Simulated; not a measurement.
# LaOF (R-3m): V_La, q = −3, part 2 of 2

How does the lattice of LaOF (R-3m) respond to V_La at charge −3, and which states lie at the filling edge? The model is a cell of 36 host atoms with 1 La taken out.

Plane-wave PAW DFT, PBEsol; relaxation and single points of a defect supercell at fixed charge in a uniform background.

So far: The starting structure; Relaxation, PBEsol.

**3. Single point on the relaxed structure**

Level of this step: plane-wave PAW DFT, PBEsol; single point of a charged defect supercell on the structure relaxed with PBEsol.

This run also reports how far each state near the gap is spread.

Input file qm3.point/input.yaml:

```yaml
crystal:
  checkpoint: "../qm3.relax.run"
  host: checkpoint
total_charge: -3
basis:
  ecutwfc: 420
  xc_grid: 2
hamiltonian:
  xc: pbesol
kpoints:
  mp_grid: { grid: [1, 1, 1], shift: [0.25, 0.25, 0.25] }
scf:
  occupations: { method: fermi_dirac, width: 0.01 }
  max_iter: 80
output:
  forces: true
  eigenvalues: true
  charged_corrections:
    epsilon: [3.78, 3.78, 3.47]
    static_epsilon: [15.02, 15.02, 13.46]
    defect_position: [0.370951, 0.580634, 0.774294]
  eigenstates: { localisation: true }
  populations: true
  band_densities: [{ bands: [v1, v1] }, { bands: [c1, c1] }]
  write_density: true
  write_potential: true
  volumetric_format: npy
  elf: true
checkpoint:
  read: "../qm3.relax.run"
  write: "../qm3.point.run"
  compress: false
  write_wavefunctions: false
  write_every: 100000
```

On the command line:

```bash
$ dft run input.yaml --threads 4 --pin off --max-ram 6594MiB --backend cpu --events-out ev --progress --plain --runs-dir out
```

Numbers of over 12 decimals in the logs are rounded to 6 here.

Output:

```text
[...]
crystal.checkpoint: the structure is that of <dir>, a `relax` run, at its step 6: its result, under pbesol at a charge of -3 e; 35 atoms read, 0 with a starting moment; crystal.structure_sha256 for this input is
La: projections on atomic orbitals take those of the free atom [Kr 4d10] 4f0 5s2 5p6 5d1 6s2, of charge +0.00 (hamiltonian.pseudopotentials.projection_atoms); the dataset's partial waves leave at most 1.9e-5 of an orbital's norm unspanned inside its sphere
[...]
Crystal: 35 atoms, lattice volume = 559.829 Å³
Basis set: ecut = 420 eV, 10937 PW (Γ), exchange–correlation on 108×162×96 points (8 copies of the dense FFT grid, shifted against one another)
Bands: 175, of which v1, the nominal top of the filled ones, is band 140 counted from 1 (139 counted from 0)
Symmetry: 1 space group operations
[...]
k-points: 1
[...]
Stability of the state it starts from, as read at its close in the unpolarized treatment: not read negative (Ritz values of 1 − χ₀K, real part plus size of imaginary part, from 1.1 to 1.5, by its mixing steps under no symmetry)
[...]
iter 1 solved again at ethr=2.05e-11 eV; its pass at ethr=3.10e-3 eV (dr2=5.73e-8 eV) is discarded
[...]
SCF iter   2: F=-84148.671538 eV  HF=-84148.671538 eV  |F-HF|=6.62e-9  |Δ(HF+E_count)|=   3.57e-5  Δρ=1.70e-6  dr2=1.47e-8  ethr=2.05e-11  ⟨swp⟩=10.0  Hψ=1351  notcnv=0
SCF 1 converged in 2 iterations: F = -84148.671538 eV  dr2 = 1.47e-8
[...]
SCF converged after 2 iterations
Free energy (F): -84148.671538 eV
[...]
Internal energy: -84148.671538 eV  (E = F + TS)
E sigma→0 (E₀):  -84148.671538 eV
Fermi energy:    9.703164 eV
[...]
--- Forces (eV/Å), atoms counted from 1 ---
  atom   1  La    -0.00277561    -0.00308455    -0.00315922
  atom   2  La     0.00491402     0.00308324     0.00154347
  [... 4 atoms left out ...]
  atom   7  La     0.00323338    -0.00062400     0.00090260
  atom   8  O     -0.00015739     0.00006892     0.00118417
  atom   9  O      0.00067667    -0.00034293    -0.00857932
  [... 1 atom left out ...]
  atom  11  F     -0.00074944     0.00023531     0.00188601
  [... 2 atoms left out ...]
  atom  14  O     -0.00014058    -0.00261984     0.00384093
  [... 1 atom left out ...]
  atom  16  F      0.00138855    -0.00057909     0.00259128
  [... 7 atoms left out ...]
  atom  24  La     0.00064649     0.00307477    -0.00005012
  [... 1 atom left out ...]
  atom  26  O     -0.00413150     0.00246049     0.00307108
  [... 1 atom left out ...]
  atom  28  F      0.00045311     0.00079480     0.00048734
  [... 5 atoms left out ...]
  atom  34  F      0.00016295     0.00076017     0.00311743
  [... 1 atom left out ...]
  max |Σ_I F_I| component: 2.27e-5 eV/Å
[...]
F Makov-Payne    = n/a  (the rows are of the electrons' constant alone; dft place-levels tells what screens the charge)
[...]
--- Band table (eV) ---
[...]
--- Löwdin populations: 35 sites ---
  site symbol       q [e]
     0     La     10.1559
     1     La     10.1441
  [... 4 atoms left out ...]
     6     La     10.1721
     7      O      6.5226
     8      O      6.5488
  [... 1 atom left out ...]
    10      F      7.4065
  [... 2 atoms left out ...]
    13      O      6.5249
  [... 1 atom left out ...]
    15      F      7.4366
  [... 7 atoms left out ...]
    23     La     10.1376
  [... 1 atom left out ...]
    25      O      6.5304
  [... 1 atom left out ...]
    27      F      7.4328
  [... 5 atoms left out ...]
    33      F      7.4292
  [... 1 atom left out ...]
  spilling = 0.002322 (of n_electrons = 280.000000)
--- Band densities, each state counted as filled ---
  window                                       electrons  max residual (eV)  cut levels
  bands: [v1, v1]                               2.000000             1.2e-9           0
  bands: [c1, c1]                               2.000000             4.2e-4           0
```

Wall time 7.7 s (4 threads of Arm Neoverse V1, shared host); peak memory 0.85 GiB; 27 s of CPU time.

States next to the filling edge at the first k-point, on the run's own zero (eigenstates.tsv). The participation number counts the atoms that a state is spread over, of 35; bands count from 0.

```
spin  band  energy (eV)  occupation  participation  largest share on  share
both   134        7.115        2.00           14.8                O8   0.11
both   135        7.206        2.00           11.9               O14   0.14
both   136        7.233        2.00            9.0               O26   0.25
both   137        7.285        2.00           11.7               O14   0.16
both   138        7.447        2.00            7.0                O9   0.29
both   139        7.482        2.00           10.6                O9   0.20
both   140       11.924        0.00           23.2               La1   0.07
both   141       12.091        0.00           22.0               La2   0.08
both   142       12.162        0.00           16.6              La18   0.12
both   143       12.236        0.00           21.1              La31   0.08
both   144       12.317        0.00           19.5               La1   0.09
```

Under PBEsol at one point at (¼, ¼, ¼), the highest filled state is spread over 11 of 35 atoms, and the lowest empty one, 4.44 eV above it, is spread over 23 of 35 atoms.

Löwdin populations of the atoms near the centre, and their excess over far atoms of the same element, which can also hold differences between inequivalent host sites (the log counts sites from 0):

```
atom  distance from the centre (Å)  electrons  excess
  O9                          2.63      6.549  -0.011
 O26                          2.68      6.530  -0.030
  O8                          2.68      6.523  -0.038
 O14                          2.72      6.525  -0.035
 F11                          2.74      7.407  -0.018
 F34                          2.76      7.429   0.004
 F16                          2.79      7.437   0.012
 F28                          2.81      7.433   0.008
```

Smooth density of the highest filled band in the bc plane at fractional x = 0.371, through the centre, with atoms of La and O and F within 0.45 Å of it.

Ten steps, logarithmic in the rise over the least value, from '0' (0.00 Å⁻³) to '9' (0.15 Å⁻³), each cell a mean:
```
0000000110000000012321001100000000
0000000110000000000100011210010000
0000000111000000000000012221022100
0000001221000000000000012221013211
0000001122210000000000001111012221
1000000111221000000000000110012122
0000000000111000000000000000000001
0000000000000000000000000000000000
0000000000000000000000000000000000
0000000000000000000000000000000000
0000000000000001100001100000000000
0000000000000012221002200000000000
0000000000000134542101100000000000
0001211000000146775200000001111000
0012453100000146897420000013443100
0013577420000025899742000024786310
0012589741000001489863100014687420
0001356542000000268763100002355320
0000112221000000135542100000111110
```
Columns run along b (12.0 Å), rows up along c (7.1 Å). Atoms in or near the plane, at fractional coordinates: La at (0.25, 0.77), O at (0.20, 0.13), La at (0.91, 0.78), O at (0.88, 0.14), F at (0.96, 0.39).

Smooth density of the lowest empty band in the bc plane at fractional x = 0.371, through the centre, with atoms of La and O and F within 0.45 Å of it.

Values in units of 1e-2 Å⁻³, 10 rows by 16 columns, each cell a mean:
```
1.5 1.3 1.1 0.3 0.5 0.8 0.5 0.2 0.0 0.0 0.3 0.6 0.9 0.8 0.3 1.4
0.7 0.5 1.2 2.9 2.3 0.5 0.2 0.1 0.0 0.0 0.1 0.2 0.3 1.0 3.2 2.4
0.2 0.0 0.2 2.5 4.7 0.7 0.0 0.0 0.0 0.0 0.0 0.0 0.0 0.4 3.4 1.8
0.3 0.1 0.2 0.5 0.4 0.6 0.1 0.0 0.0 0.0 0.0 0.0 0.0 0.2 0.4 0.4
0.1 0.0 0.1 0.1 0.1 0.1 0.1 0.0 0.0 0.0 0.0 0.0 0.0 0.1 0.1 0.2
0.0 0.0 0.0 0.0 0.1 0.0 0.0 0.0 0.0 0.0 0.1 0.0 0.0 0.0 0.0 0.2
0.1 0.0 0.0 0.0 0.1 0.1 0.0 0.0 0.0 0.0 0.2 0.0 0.0 0.0 0.0 0.1
0.5 0.1 0.1 0.1 0.1 0.3 0.2 0.0 0.1 0.0 0.2 0.1 0.0 0.1 0.1 0.3
1.9 0.6 0.9 0.6 0.3 1.2 0.8 0.1 0.2 0.1 0.9 1.0 0.2 0.4 0.8 0.8
2.1 1.4 0.3 0.2 0.3 1.1 1.0 0.2 0.0 0.1 0.7 1.2 0.7 0.2 0.2 0.9
```
Columns run along b (12.0 Å), rows up along c (7.1 Å). Atoms in or near the plane, at fractional coordinates: La at (0.25, 0.77), O at (0.20, 0.13), La at (0.91, 0.78), O at (0.88, 0.14), F at (0.96, 0.39).

Electrostatic potential energy in the bc plane at fractional x = 0.371, through the centre, with atoms of La and O and F within 0.45 Å of it. With pseudopotentials it is smooth inside the atoms' cores, unlike the true potential.

Ten even steps from '0' (-32 eV) to '9' (15 eV), each cell a mean:
```
9999988778899999999999999998877788
8999875335789999999999999998632357
8999862000378999999999999987400015
7899861031058999999999999997302402
6899862043037999999999999998501300
6899985100037899999999999998730001
7899987532357899999999999999875335
8899998876778999999999999999988777
9999999988889999999999999999999888
8999999998899999999999999999999977
4899999985269999999985589999999831
2799999995138999999984159999999840
5899999998668999999996459999999985
8999999999889999999999889999999998
8999988899988999757999889999878999
8899842589988999523799888998425899
8899830279988899733799988998413799
9999963379999999988999999999745899
9999998889999999999999999999988999
```
Columns run along b (12.0 Å; values clipped at the 3rd and 97th percentile), rows up along c (7.1 Å). Atoms in or near the plane, at fractional coordinates: La at (0.25, 0.77), O at (0.20, 0.13), La at (0.91, 0.78), O at (0.88, 0.14), F at (0.96, 0.39).

From the caveats of place-levels on the PBEsol run of this state at one point at (¼, ¼, ¼), each cut to its opening words:

- charge −3: how wide its charge is, is not read beside other atoms or cores, and a band state would take no correction
- charge −3: its alignment with the host at atomic sites is doubtful: the mean over the far sites moves by -0.0524 eV from their farther parts to their nearer, more than [...]
- charge −3: its displacements don't fall off away from the defect: farther atoms stand 0.071 Å off the host's places

**4. Summary of results**

```yaml
charge: −3
total_moment: none, the run has no spin polarisation
energy_gained_in_the_first_finished_relaxation_of_this_state_as_set_up: 2.56 eV, from the randomly displaced start
largest_displacement_from_the_ideal_sites: 0.31 Å
atoms_nearest_to_the_centre: O 2.63, O 2.68, O 2.68, O 2.72, F 2.74, F 2.76, F 2.79, F 2.81 Å
correction_by_place_levels_image_charge_and_alignment_pbesol: 3.95 eV
highest_filled_state_at_the_first_k_point: spread over 11 of 35 atoms
lowest_empty_state_at_the_first_k_point: 4.44 eV above it, spread over 23 of 35 atoms
```

In words: At charge −3 the cell relaxes by 2.56 eV from its start (a figure that depends in part on that start) in its first finished relaxation; after the last one (PBEsol) atoms stand up to 0.31 Å from the ideal sites; at the first k-point the highest filled state is spread over 11 of 35 atoms and the lowest empty one lies 4.44 eV above it. place-levels (PBEsol) holds charge −3 at 0 μB, and puts (−2/−3) at 0.46 eV above the valence top, with a gap of 4.21 eV. The energy fell by 2.557 eV from the randomly displaced start; against the sites as typed, O14 ends farthest off, by 0.31 Å, once the mean shift is taken out. What this leaves open: one k-point off the zone centre stands for the whole zone; the images are only 7.1 Å apart; PBEsol makes the gap too small and tends to spread out bound carriers; spin–orbit coupling, which can matter with heavy atoms, is left out.

[Logs are printed without paths, hosts, clocks, repeated set-up lines and the standing remarks that a program may print on its own settings, such as how far it seeks lower states.]

[Hosts, paths, dates, database ids (printed as entryN), source tags and the programs' standing remarks are cut or masked in the printed files.]

[A defect's name tells the site on which it was built; relaxed atoms can leave that site.]

[For some hosts the program warned that the k-mesh of the response run may be too coarse for force constants and the static dielectric constant; such warnings are not shown here.]
